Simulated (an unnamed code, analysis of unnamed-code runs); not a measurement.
# H_Cl (0) in a 64-atom cell of LiCl (Fm-3m), part 3 of 3

Wanted: the geometry of H_Cl at charge 0 in LiCl (Fm-3m), and the states that it brings. We take a cell of 64 host atoms with 1 Cl taken out and 1 H put in.

unnamed code; plane-wave PAW DFT, PBE; relaxation and single points of a defect supercell.

So far. Step 3 (Levels and charges at this geometry): Under PBE at the zone centre alone, the highest filled state is spread over 2 of 64 atoms, and the lowest empty one, 5.49 eV above it, is spread over 63 of 64 atoms.

**4. A variation**

Level of this step: plane-wave PAW DFT, PBE; relaxation of a defect supercell at fixed charge, one choice changed (unnamed code).

The first relaxation is repeated from another random start, with a change in its input.

The input, q0.try0/input.yaml:

```yaml
crystal:
  lattice:
    - [10.29599411, 0.0, 0.0]
    - [0.0, 10.29599411, 0.0]
    - [0.0, 0.0, 10.29599411]
  atoms:
    - { symbol: Li, position: [0.0, 0.0, 0.0] }
    - { symbol: Li, position: [0.0, 0.25, 0.25] }
[... 9 atom lines left out ...]
    - { symbol: Li, position: [0.25, 0.25, 0.5] }
[... 3 atom lines left out ...]
    - { symbol: Cl, position: [0.25, 0.25, 0.75] }
[... 2 atom lines left out ...]
    - { symbol: Li, position: [0.25, 0.5, 0.25] }
[... 5 atom lines left out ...]
    - { symbol: Li, position: [0.0, 0.5, 0.5] }
[... 1 atom line left out ...]
    - { symbol: Li, position: [0.25, 0.5, 0.75] }
    - { symbol: Li, position: [0.25, 0.75, 0.5] }
    - { symbol: Cl, position: [0.0, 0.5, 0.75] }
[... 1 atom line left out ...]
    - { symbol: H, position: [0.25, 0.5, 0.5] }
    - { symbol: Cl, position: [0.25, 0.75, 0.75] }
[... 20 atom lines left out ...]
    - { symbol: Cl, position: [0.5, 0.5, 0.25] }
[... 3 atom lines left out ...]
    - { symbol: Li, position: [0.5, 0.5, 0.5] }
[... 3 atom lines left out ...]
    - { symbol: Cl, position: [0.5, 0.5, 0.75] }
[... 2 atom lines left out ...]
    - { symbol: Cl, position: [0.75, 0.75, 0.75] }
  host:
    repeats: [2, 2, 2]
    atoms:
      - { symbol: Li, position: [0.0, 0.0, 0.0] }
      - { symbol: Li, position: [0.0, 0.5, 0.5] }
      # ... 6 more atoms of the perfect host
basis:
  ecutwfc: 420
  xc_grid: 2
hamiltonian:
  xc: pbe
kpoints:
  mp_grid: { grid: [1, 1, 1] }
scf:
  occupations: { method: fermi_dirac, width: 0.01 }
  max_iter: 60
output:
  forces: true
  charged_corrections:
    epsilon: 2.95
    static_epsilon: 15.37
    defect_position: [0.25, 0.5, 0.5]
relax:
  f_tol: 0.01
  max_steps: 40
  random_displacement: { amplitude: 0.05, seed: 5900 }
magnetization:
  spin_polarized: true
  initial_magnetization: 2
  spin_locking: { lock_magnetization: hard }
```

Command:

```bash
dft run input.yaml --threads 4 --pin off --max-ram 7536MiB --backend cpu --events-out ev --progress --plain --runs-dir out
```

Numbers of over 12 decimals in the logs are rounded to 6 here.

The log of the run:

```text
[...]
Crystal: 64 atoms, lattice volume = 1091.453 Å³
Basis set: ecut = 420 eV, 21367 PW (Γ), exchange–correlation on 144×144×144 points (8 copies of the dense FFT grid, shifted against one another)
Bands: 222, of which v1, the nominal top of the filled ones, is band 157 counted from 1 (156 counted from 0)
Symmetry: 1 space group operations
k-points: 1
[...]
Starting moments: Σ|m| = 2 μB on 64 of 64 sites
[...]
SCF iter   1: F=—  HF=-40139.319972 eV  |F-HF|=—  |Δ(HF+E_count)|=         —  Δρ=1.74e-2 (↑1.30e-2 ↓1.74e-2)  dr2=1.04e1  dr2_m=7.56e-2  M=2.000 μB ∫|m|=2.001 μB  β_m=0.30  ethr=3.10e-3  ⟨swp⟩=8.0  Hψ=2200  notcnv=0  defer=86
[...]
spin=Collinear: Resta preconditioning applied to the charge; magnetization (m = ρ↑ − ρ↓) channel mixes plain (no charge-response kernel on spin).
SCF iter   2: F=—  HF=-40137.937820 eV  |F-HF|=—  |Δ(HF+E_count)|=    1.38e0  Δρ=1.23e-2 (↑9.20e-3 ↓1.23e-2)  dr2=5.03e0  dr2_m=2.98e-2  M=2.000 μB ∫|m|=2.001 μB  β_m=0.63  ethr=3.10e-3  ⟨swp⟩=2.0  Hψ=524  notcnv=0  defer=112
[...]
SCF iter  17: F=-40137.708301 eV  HF=-40137.708301 eV  |F-HF|=5.44e-8  |Δ(HF+E_count)|=   1.60e-7  Δρ=2.27e-6 (↑2.27e-6 ↓7.45e-7)  dr2=2.60e-7  dr2_m=1.34e-8  M=2.000 μB ∫|m|=2.020 μB  ethr=7.96e-10  ⟨swp⟩=2.0  Hψ=996  notcnv=0
SCF 1 converged in 17 iterations: F = -40137.708301 eV  dr2 = 2.60e-7
[...]
relax step   1: F+E_penalty+E_count = -40137.70830117 eV  Δ(F+E_penalty+E_count) = +0.000e0 eV  max|allowed force component| = 4.372e-1 eV/Å  Δτ_max = 0.0000 Å  (17 SCF iters, dr2 threshold 2.50e-6 eV, accepted)
[...]
relax step   2: F+E_penalty+E_count = -40138.20439502 eV  Δ(F+E_penalty+E_count) = -4.961e-1 eV  max|allowed force component| = 6.561e-1 eV/Å  Δτ_max = 0.1950 Å  (8 SCF iters, dr2 threshold 1.19e-5 eV, accepted)
[...]
relax step   5: F+E_penalty+E_count = -40138.82096490 eV  Δ(F+E_penalty+E_count) = -1.871e-1 eV  max|allowed force component| = 5.358e-1 eV/Å  Δτ_max = 0.1920 Å  (6 SCF iters, dr2 threshold 1.00e-4 eV, accepted)
[...]
relax step  10: F+E_penalty+E_count = -40139.35714625 eV  Δ(F+E_penalty+E_count) = -4.958e-2 eV  max|allowed force component| = 1.051e-1 eV/Å  Δτ_max = 0.2000 Å  (7 SCF iters, dr2 threshold 8.82e-6 eV, accepted)
[...]
relax step  15: F+E_penalty+E_count = -40139.43696839 eV  Δ(F+E_penalty+E_count) = -1.122e-3 eV  max|allowed force component| = 1.840e-2 eV/Å  Δτ_max = 0.0348 Å  (5 SCF iters, dr2 threshold 1.87e-7 eV, accepted)
[...]
relax step  18: F+E_penalty+E_count = -40139.43793097 eV  Δ(F+E_penalty+E_count) = -2.285e-4 eV  max|allowed force component| = 6.339e-3 eV/Å  Δτ_max = 0.0104 Å  (5 SCF iters, accepted)
NSCF: frozen V_eff on 1 k-points
[...]
SCF converged after 5 iterations
Magnetization: 2.0000 μB (158.0000 up, 156.0000 down)
Absolute magnetization: 2.0549 μB (∫|ρ↑−ρ↓|, with the PAW one-centre terms)
[...]
Per-site moments (μB) at R_I (Å): [(0.000254804, 1.053030), (0.00147418, 1.031998), (0.00126619, 1.058959), [... 61 left out ...]
Free energy (F): -40139.437931 eV
[...]
Internal energy: -40139.437931 eV  (E = F + TS)
E sigma→0 (E₀):  -40139.437931 eV
Fermi energy:    5.375497 (↑ 6.817267, ↓ 3.193500) eV
[...]
--- Forces (eV/Å), atoms counted from 1 ---
  atom   1  Li     0.00007316    -0.00036659     0.00031790
  atom   2  Li     0.00045409     0.00053610    -0.00109657
  [... 9 atoms left out ...]
  atom  12  Li     0.00104960     0.00153256    -0.00133712
  [... 6 atoms left out ...]
  atom  19  Li     0.00045701     0.00058963    -0.00119468
  [... 5 atoms left out ...]
  atom  25  Li     0.00082425     0.00111618    -0.00118965
  [... 1 atom left out ...]
  atom  27  Li     0.00098886     0.00136022    -0.00150009
  atom  28  Li     0.00046895     0.00118413    -0.00052165
  [... 1 atom left out ...]
  atom  30  Cl    -0.00100753     0.00041723     0.00005681
  atom  31  H     -0.00344543    -0.00172021     0.00181901
  atom  32  Cl    -0.00000593     0.00185936     0.00131646
  [... 20 atoms left out ...]
  atom  53  Cl     0.00067160     0.00037052    -0.00041789
  [... 3 atoms left out ...]
  atom  57  Li     0.00122502     0.00073999    -0.00072677
  [... 7 atoms left out ...]
  max |Σ_I F_I| component: 9.68e-4 eV/Å
--- Band table (eV) ---
[...]
--- Relaxed structure (18 steps of the walk, 18 accepted, 0 SCFs on fresh bases) ---
  F+E_penalty+E_count = -40139.43793097 eV   max|allowed force component| = 6.339e-3 eV/Å
  atoms:
    - { symbol: Li, position: [0.002984, 0.001423, -0.001517] }
    - { symbol: Li, position: [0.002023, 0.251673, 0.244475] }
    [... 9 atoms left out ...]
    - { symbol: Li, position: [0.253308, 0.249089, 0.496939] }
    [... 6 atoms left out ...]
    - { symbol: Li, position: [0.253797, 0.503452, 0.253953] }
    [... 5 atoms left out ...]
    - { symbol: Li, position: [-0.000396, 0.502952, 0.496965] }
    [... 1 atom left out ...]
    - { symbol: Li, position: [0.253313, 0.502965, 0.750806] }
    - { symbol: Li, position: [0.253795, 0.745955, 0.496450] }
    [... 1 atom left out ...]
    - { symbol: Cl, position: [0.003916, 0.750562, 0.497700] }
    - { symbol: H, position: [0.119635, 0.368921, 0.630946] }
    - { symbol: Cl, position: [0.252551, 0.750513, 0.746325] }
    [... 20 atoms left out ...]
    - { symbol: Cl, position: [0.501582, 0.502579, 0.248672] }
    [... 3 atoms left out ...]
    - { symbol: Li, position: [0.496299, 0.503435, 0.496470] }
    [... 7 atoms left out ...]
```

It took 2.2 min on 4 threads of Arm Neoverse V2, shared host; peak memory 1.6 GiB; 8.5 min of CPU time.

The change under test: higher spin. Keys that steer the run, such as step limits, occupations and the start, can differ too, as the input shows.

Relaxation path:

```
step  energy less that of the first step (eV)  largest force component (eV/Å)
   1                                   0.0000                          0.4372
   2                                  -0.4961                          0.6561
   3                                  -0.7257                          0.6354
   4                                  -0.9256                          0.5989
   5                                  -1.1127                          0.5358
   6                                  -1.2832                          0.4381
   7                                  -1.4193                          0.3210
   8                                  -1.5237                          0.2073
   9                                  -1.5993                          0.1454
  10                                  -1.6488                          0.1051
  11                                  -1.6905                          0.0713
  12                                  -1.7163                          0.0374
  13                                  -1.7273                          0.0225
  14                                  -1.7275                          0.0227
  15                                  -1.7287                          0.0184
  16                                  -1.7294                          0.0081
  17                                  -1.7294                          0.0081
  18                                  -1.7296                          0.0063
```

The atoms that moved most (Å, from the sites as typed, ahead of the random displacement, the mean shift of all atoms taken out):

```
atom      dx      dy      dz  length
 H31  -1.344  -1.347   1.347   2.331
Cl16   0.132  -0.041   0.041   0.144
Cl14  -0.041  -0.040  -0.132   0.144
Cl29  -0.041   0.132   0.040   0.144
Li57  -0.040   0.038  -0.038   0.066
Li19   0.038   0.038   0.040   0.066
Li28   0.038  -0.039  -0.038   0.066
 Li2   0.019   0.019  -0.058   0.064
```

With the change (higher spin) the relaxation ends 3.975 eV above the first.

From the caveats of place-levels on the PBE run of this state at the zone centre alone, each cut to its opening words:

- charge 0: its only k-point is the zone centre, where a defect's energies can be off by tenths of an eV or more
- charge 0: its displacements don't fall off away from the defect: farther atoms stand 0.01 Å off the host's places

The relaxation ends 27 meV an atom lower than the displaced start, with a largest force component of 0.0063 eV/Å.

**5. What came out**

| Quantity | Value |
| --- | --- |
| charge | 0 |
| total moment | none, the run has no spin polarisation |
| energy gained in the first finished relaxation of this state as set up | 0.36 eV, from the randomly displaced start |
| largest displacement from the ideal sites | 0.38 Å |
| neighbours of H31 | Li 2.00, Li 2.00, Li 2.00, Li 2.94, Li 2.94, Li 2.94 Å |
| move of H31 off its site | 0.38 Å |
| highest filled state at the first k-point | spread over 2 of 64 atoms |
| lowest empty state at the first k-point | 5.49 eV above it, spread over 63 of 64 atoms |

What this shows: At charge 0 the cell relaxes by 0.36 eV from its start (a figure that depends in part on that start) in its first finished relaxation; after the last one (PBE) atoms stand up to 0.38 Å from the ideal sites; at the first k-point the highest filled state is spread over 2 of 64 atoms and the lowest empty one lies 5.49 eV above it. place-levels (PBE) holds charge 0 at 0 μB, and puts (0/−1) at 5.92 eV above the valence top, with a gap of 6.26 eV. The energy fell by 0.363 eV from the randomly displaced start; against the sites as typed, Li28 ends farthest off, by 0.38 Å, once the mean shift is taken out. With the change (higher spin) the relaxation ends 3.975 eV above the first. What this leaves open: sampling at the zone centre alone can move energies of charged and open-shell states by tenths of an eV or more in cells of this size; PBE makes the gap too small and tends to spread out bound carriers.

[Logs are printed without paths, hosts, clocks, repeated set-up lines and the standing remarks that a program may print on its own settings, such as how far it seeks lower states.]

[Hosts, paths, dates, database ids (printed as entryN), source tags and the programs' standing remarks are cut or masked in the printed files.]

[A defect's name tells the site on which it was built; relaxed atoms can leave that site.]

[For some hosts the program warned that the k-mesh of the response run may be too coarse for force constants and the static dielectric constant; such warnings are not shown here.]
